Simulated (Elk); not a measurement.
## KCrO2: cost and accuracy of the k mesh

Wanted: the cheapest choice of the k mesh that holds the magnetic results of KCrO2.

Method: PBEsol with U = 4.40 eV, J = 0.90 eV on Cr d (around mean field); all-electron APW+lo, Dirac cores, scalar-relativistic bands, in Elk 11.2.3 (patched build).

### 1. Starting point

It takes space group R-3m (No. 166, trigonal). The conventional cell has a = 3.044 Å, b = 3.044 Å, c = 17.892 Å, α = 90.00°, β = 90.00°, γ = 120.00°. Nearest to K lie 6 O at 2.63 Å. Cr has 6 O at 2.04 Å nearest. Nearest to O lie 3 Cr at 2.04 Å and 3 K at 2.63 Å. Farther neighbours and most contacts between anions are not listed.

### 2. Rung 1 (mesh 2×2×2), start ferro +

The ladder starts at a coarse mesh; cost grows with the number of points.

The last three numbers of an atom's line are a seed field in its sphere. It points against the wanted moment and shrinks by the factor reducebf each loop.

elk.in reads:

```
tasks
  0

xctype
  22

rgkmax
  7.0

nempty
  12

swidth
  0.005

reducebf
  0.6

epsengy
  1e-05

maxscl
  100

lmaxi
  3

spinpol
  .true.

sppath
  './'

avec
  2.87639937745 1.66068995488 11.27045258907
  -2.87639937745 1.66068995488 11.27045258907
  0.00000000000 -3.32137990977 11.27045258907

atoms
  3
  'K.in'
  1
  0.0000000000 0.0000000000 0.0000000000   0.000000 0.000000 0.000000
  'Cr.in'
  1
  0.5000000000 0.5000000000 0.5000000000   0.000000 0.000000 -0.300000
  'O.in'
  2
  0.2241000000 0.2241000000 0.2241000000   0.000000 0.000000 0.000000
  0.7759000000 0.7759000000 0.7759000000   0.000000 0.000000 0.000000

ngridk
  2 2 2

dft+u
  2 1
  2 2 0.161697 0.033074
```

Launch:

```
$ OMP_NUM_THREADS=4 elk
```

Numbers of over 12 decimals in the logs are rounded to 6 here.

The log of the run:

```text
Warning(gndstate): forces or DFT+U at lmaxo under 8 : 6
  [figures from our tests cut]: type lmaxo 8 and lmaxapw 10

--- INFO.OUT ---
┌─────────────────────────┐
│ Elk code version 11.2.3 │
└─────────────────────────┘

All units are atomic (Hartree, Bohr, etc.)

┌─────────────────────────────────────────────────┐
│ Ground-state run starting from atomic densities │
└─────────────────────────────────────────────────┘

Lattice vectors :
   2.876399377       1.660689955       11.27045259
  -2.876399377       1.660689955       11.27045259
   0.000000000      -3.321379910       11.27045259

Species : 1 (K)
 parameters loaded from : K.in
 name : potassium
 nuclear charge    :   -19.00000000
 electronic charge :    19.00000000
 atomic mass :    71271.84090
 muffin-tin radius :    2.400000000
 number of radial points in muffin-tin :    993
 inner part over the whole radius :   0.9891652203E-02
 number on inner part of muffin-tin    :    697
 approximate nuclear radius :   0.6514746337E-04
 number of mesh points to nuclear radius :    319
 atomic positions (lattice), magnetic fields (Cartesian) :
  1 :   0.00000000  0.00000000  0.00000000    0.00000000  0.00000000  0.00000000

Species : 2 (Cr)
 parameters loaded from : Cr.in
 name : chromium
 nuclear charge    :   -24.00000000
 electronic charge :    24.00000000
 atomic mass :    94783.09202
 muffin-tin radius :    2.169946525
 number of radial points in muffin-tin :    993
 inner part over the whole radius :   0.9999306814E-02
 number on inner part of muffin-tin    :    698
 approximate nuclear radius :   0.6987106690E-04
 number of mesh points to nuclear radius :    330
 atomic positions (lattice), magnetic fields (Cartesian) :
  1 :   0.50000000  0.50000000  0.50000000    0.00000000  0.00000000 -0.30000000

Species : 3 (O)
 parameters loaded from : O.in
 name : oxygen
 nuclear charge    :   -8.000000000
 electronic charge :    8.000000000
 atomic mass :    29165.12205
 muffin-tin radius :    1.627459894
 number of radial points in muffin-tin :    593
 inner part over the whole radius :   0.9780787193E-02
 number on inner part of muffin-tin    :    406
 approximate nuclear radius :   0.5115538663E-04
 number of mesh points to nuclear radius :    174
 atomic positions (lattice), magnetic fields (Cartesian) :
  1 :   0.22410000  0.22410000  0.22410000    0.00000000  0.00000000  0.00000000
  2 :  -0.22410000 -0.22410000 -0.22410000    0.00000000  0.00000000  0.00000000

Total number of atoms per unit cell :    4
Total muffin-tin volume :    136.8168704
 ratio of muffin-tin to unit cell volume :   0.4235545001

Spin treatment :
 spin-polarised
 global magnetic field (Cartesian) :    0.000000000       0.000000000       0.000000000
 collinear magnetisation in z-direction

Number of Bravais lattice symmetries :   12
Number of crystal symmetries         :   12
Crystal has inversion symmetry
Real symmetric eigensolver will be used

k-point grid :      2     2     2
k-point offset :    0.000000000       0.000000000       0.000000000
k-point set is reduced with full crystal symmetry group
Total number of k-points :        4

Muffin-tin radius times maximum |G+k| :    7.000000000
 using average radius
Maximum |G+k| for APW functions       :    3.578335894
Maximum (1/2)|G+k|²                   :    6.402243887
Maximum |G| for potential and density :    12.00000000
Constant for pseudocharge density :    7
 order of it for each species :   14  14  14
 order of it for pair densities of each species (exact exchange by exxq0 0: 14) :   14  12   5
Radial integration step length :    1

G-vector grid sizes :     45    45    45
Number of G-vectors :     9331

Maximum angular momentum used for
 APW functions            :    8
 outer part of muffin-tin :    6
 inner part of muffin-tin :    3

Number of empty states         :     48
Total number of valence states :    132
Total number of core states    :     24

Third-order local-orbitals added for an l without core states : T
Total number of local-orbitals :     47

Exchange-correlation functional :     22     0     0
 PBEsol, Phys. Rev. Lett. 100, 136406 (2008)
 gradient requirement :    1
 generalised gradient approximation (GGA)

DFT+U calculation
 around mean field (AMF)
 see Phys. Rev. B 49, 14211 (1994)
 species : 2 (Cr), l = 2, U =   0.16169700, J =   0.03307400

Smearing type :    3
 Fermi-Dirac
Smearing width :   0.5000000000E-02
Effective electronic temperature (K) :    1578.875124

Mixing type :    3
 Broyden mixing, J. Phys. A: Math. Gen. 17, L317 (1984)

Kohn-Sham potential initialised from atomic data

┌──────────────────────────────┐
│ Self-consistent loop started │
└──────────────────────────────┘

┌─────────────────┐
│ Loop number : 1 │
└─────────────────┘

Energies :
 Fermi                       :     0.245049
 sum of occupied eigenvalues :     -1036.1156251593
 electron kinetic            :      1811.3022278349
 core electron kinetic       :      1648.1113784043
 Coulomb                     :     -3515.4945764381
 Coulomb potential           :     -2730.2637434465
 nuclear-nuclear             :     -308.37075215536
 electron-nuclear            :     -3693.7235218271
 Hartree                     :      486.59969754431
 Madelung                    :     -2150.3627047149
 xc potential                :     -117.09232605132
 xc effective B-field        :    -0.47994250731996E-01
 external B-field            :      0.000000
 exchange                    :     -93.949634833152
 correlation                 :     -2.757308
 DFT+U                       :     0.17140142200929E-01
 electron entropic           :    -0.63137745442607E-02
 total energy                :     -1800.8884651615
 (external B-field energy excluded from total)

Density of states at Fermi energy :    81.61854334
 (states/Hartree/unit cell)

Estimated indirect band gap :   0.7658813494E-02
 from k-point 1 to k-point 3
Estimated direct band gap   :   0.9968707076E-02
 at k-point 2

Charges :
 core                        :    24.00000000
 valence                     :    35.00000000
 interstitial                :    4.751455536
 muffin-tins (core leakage)
  species : 1 (K)
   atom 1                    :    17.70970615     ( -0.9757292929E-07)
  species : 2 (Cr)
   atom 1                    :    20.77873201     ( -0.2173907792E-06)
  species : 3 (O)
   atom 1                    :    7.880053155     ( -0.1923311546E-06)
   atom 2                    :    7.880053155     ( -0.1923311546E-06)
 total in muffin-tins        :    54.24854446
 total calculated charge     :    58.99706769
 total charge                :    59.00000000
 error                       :   0.2932312535E-02

Moments :
 interstitial                :   0.1391347828
 muffin-tins
  species : 1 (K)
   atom 1                    :  -0.2024328645E-01
  species : 2 (Cr)
   atom 1                    :    1.381696851
  species : 3 (O)
   atom 1                    :   0.2686880720E-02
   atom 2                    :   0.2686880720E-02
 total in muffin-tins        :    1.366827326
 total moment                :    1.505962109

[... earlier loops left out ...]

┌──────────────────┐
│ Loop number : 24 │
└──────────────────┘

Energies :
 Fermi                       :     0.263905
 sum of occupied eigenvalues :     -1031.2290185574
 electron kinetic            :      1816.8157250221
 core electron kinetic       :      1647.8601870590
 Coulomb                     :     -3521.1350370123
 Coulomb potential           :     -2721.1756521592
 nuclear-nuclear             :     -308.37075215536
 electron-nuclear            :     -3714.1497388696
 Hartree                     :      501.38545401269
 Madelung                    :     -2160.5472109326
 xc potential                :     -126.70043481249
 xc effective B-field        :    -0.168657
 external B-field            :      0.000000
 exchange                    :     -94.306999856686
 correlation                 :     -2.763298
 DFT+U                       :     0.52156781880707E-01
 electron entropic           :    -0.84287209497500E-05
 total energy                :     -1801.3374611370
 (external B-field energy excluded from total)

Density of states at Fermi energy :   0.3462936908E-01
 (states/Hartree/unit cell)

Estimated indirect band gap :   0.8192665940E-01
 from k-point 4 to k-point 3
Estimated direct band gap   :   0.9624469927E-01
 at k-point 3

Charges :
 core                        :    24.00000000
 valence                     :    35.00000000
 interstitial                :    4.671022651
 muffin-tins (core leakage)
  species : 1 (K)
   atom 1                    :    17.70103950     ( -0.9918522537E-07)
  species : 2 (Cr)
   atom 1                    :    22.15408592     ( -0.2174131897E-06)
  species : 3 (O)
   atom 1                    :    7.236925966     ( -0.1902379734E-06)
   atom 2                    :    7.236925966     ( -0.1902379734E-06)
 total in muffin-tins        :    54.32897735
 total calculated charge     :    58.99724258
 total charge                :    59.00000000
 error                       :   0.2757423802E-02

Moments :
 interstitial                :   0.2592034424
 muffin-tins
  species : 1 (K)
   atom 1                    :   0.4654566492E-02
  species : 2 (Cr)
   atom 1                    :    2.572771462
  species : 3 (O)
   atom 1                    :   0.8152661396E-01
   atom 2                    :   0.8152661396E-01
 total in muffin-tins        :    2.740479256
 total moment                :    2.999682699

┌──────────────────────────────┐
│ Self-consistent loop stopped │
└──────────────────────────────┘

Warning : forces or DFT+U at lmaxo under 8 : 6

Wrote STATE.OUT
```

Run time: 22 s. Hardware: 4 threads of Arm Neoverse V2, shared host; peak memory 0.27 GiB; 70 s of CPU time.

Spin moment in the muffin-tin sphere by atom:

```
atom  spin moment in the muffin-tin sphere (μB)
  K1                                       0.00
 Cr2                                       2.57
  O3                                       0.08
  O4                                       0.08
```

This step gave:

| Property | Result |
| --- | --- |
| magnetization | 3.000 μB |
| final state | ferromagnetic |

After 24 cycles the largest moment stands at 2.57 μB.

### 3. Rung 2 (mesh 4×4×4), start ferro +

Edit elk.in of step 2 so:

```diff
@@ -52,3 +52,3 @@
 ngridk
-  2 2 2
+  4 4 4
```

Launch:

```
$ OMP_NUM_THREADS=4 elk
```

The log of the run:

```text
Warning(gndstate): forces or DFT+U at lmaxo under 8 : 6
  [figures from our tests cut]: type lmaxo 8 and lmaxapw 10

--- INFO.OUT ---
┌─────────────────────────┐
│ Elk code version 11.2.3 │
└─────────────────────────┘

All units are atomic (Hartree, Bohr, etc.)

┌─────────────────────────────────────────────────┐
│ Ground-state run starting from atomic densities │
└─────────────────────────────────────────────────┘

Lattice vectors :
   2.876399377       1.660689955       11.27045259
  -2.876399377       1.660689955       11.27045259
   0.000000000      -3.321379910       11.27045259

Species : 1 (K)
 muffin-tin radius :    2.400000000
 atomic positions (lattice), magnetic fields (Cartesian) :
  1 :   0.00000000  0.00000000  0.00000000    0.00000000  0.00000000  0.00000000

Species : 2 (Cr)
 muffin-tin radius :    2.169946525
 atomic positions (lattice), magnetic fields (Cartesian) :
  1 :   0.50000000  0.50000000  0.50000000    0.00000000  0.00000000 -0.30000000

Species : 3 (O)
 muffin-tin radius :    1.627459894
 atomic positions (lattice), magnetic fields (Cartesian) :
  1 :   0.22410000  0.22410000  0.22410000    0.00000000  0.00000000  0.00000000
  2 :  -0.22410000 -0.22410000 -0.22410000    0.00000000  0.00000000  0.00000000

Total number of atoms per unit cell :    4
Total muffin-tin volume :    136.8168704
 ratio of muffin-tin to unit cell volume :   0.4235545001

Spin treatment :
 spin-polarised
 global magnetic field (Cartesian) :    0.000000000       0.000000000       0.000000000
 collinear magnetisation in z-direction

Number of Bravais lattice symmetries :   12
Number of crystal symmetries         :   12
Crystal has inversion symmetry
Real symmetric eigensolver will be used

k-point grid :      4     4     4
[...]
electron-nuclear            :     -3714.0194335811
 Hartree                     :      501.27387486484
 Madelung                    :     -2160.4799760552
 xc potential                :     -126.68969829340
 xc effective B-field        :    -0.164004
 external B-field            :      0.000000
 exchange                    :     -94.294327097516
 correlation                 :     -2.763805
 DFT+U                       :     0.54986035734784E-01
 electron entropic           :    -0.71629765375503E-05
 total energy                :     -1801.3434862377
 (external B-field energy excluded from total)

Density of states at Fermi energy :   0.2952516154E-01
 (states/Hartree/unit cell)

Estimated indirect band gap :   0.7941848673E-01
 from k-point 9 to k-point 7
Estimated direct band gap   :   0.9526285157E-01
 at k-point 7

Charges :
 core                        :    24.00000000
 valence                     :    35.00000000
 interstitial                :    4.693949772
 muffin-tins (core leakage)
  species : 1 (K)
   atom 1                    :    17.69293385     ( -0.9944559132E-07)
  species : 2 (Cr)
   atom 1                    :    22.15032666     ( -0.2174136338E-06)
  species : 3 (O)
   atom 1                    :    7.231394860     ( -0.1902923277E-06)
   atom 2                    :    7.231394860     ( -0.1902923277E-06)
 total in muffin-tins        :    54.30605023
 total calculated charge     :    58.99733597
 total charge                :    59.00000000
 error                       :   0.2664032503E-02

Moments :
 interstitial                :   0.2400892661
 muffin-tins
  species : 1 (K)
   atom 1                    :   0.4558564623E-02
  species : 2 (Cr)
   atom 1                    :    2.515459683
  species : 3 (O)
   atom 1                    :   0.1197759753
   atom 2                    :   0.1197759753
 total in muffin-tins        :    2.759570198
 total moment                :    2.999659464

┌──────────────────────────────┐
│ Self-consistent loop stopped │
└──────────────────────────────┘

Warning : forces or DFT+U at lmaxo under 8 : 6

Wrote STATE.OUT
```

Wall time 61 s (4 threads); peak memory 0.3 GiB; 3.2 min of CPU time.

Spin moment in the muffin-tin sphere by atom:

```
atom  spin moment in the muffin-tin sphere (μB)
  K1                                       0.00
 Cr2                                       2.52
  O3                                       0.12
  O4                                       0.12
```

This step gave:

* magnetization: 3.000 μB
* final state: ferromagnetic

The largest moment moves by -0.06 μB from rung 1, at 2.8 times its CPU time.

(Part 1 of 2 ends here.)

[Logs and program files are shortened in this print: banners, set-up blocks, solver, clock and traceback lines can be left out without a mark of their own.]

[Logs are printed without paths, hosts, clocks, repeated set-up lines and the standing remarks that a program may print on its own settings, such as how far it seeks lower states.]

[Hosts, paths, dates, database ids (printed as entryN), source tags and the programs' standing remarks are cut or masked in the printed files.]

[Where a cell is said to come from a database of computed structures, the database is the Materials Project.]
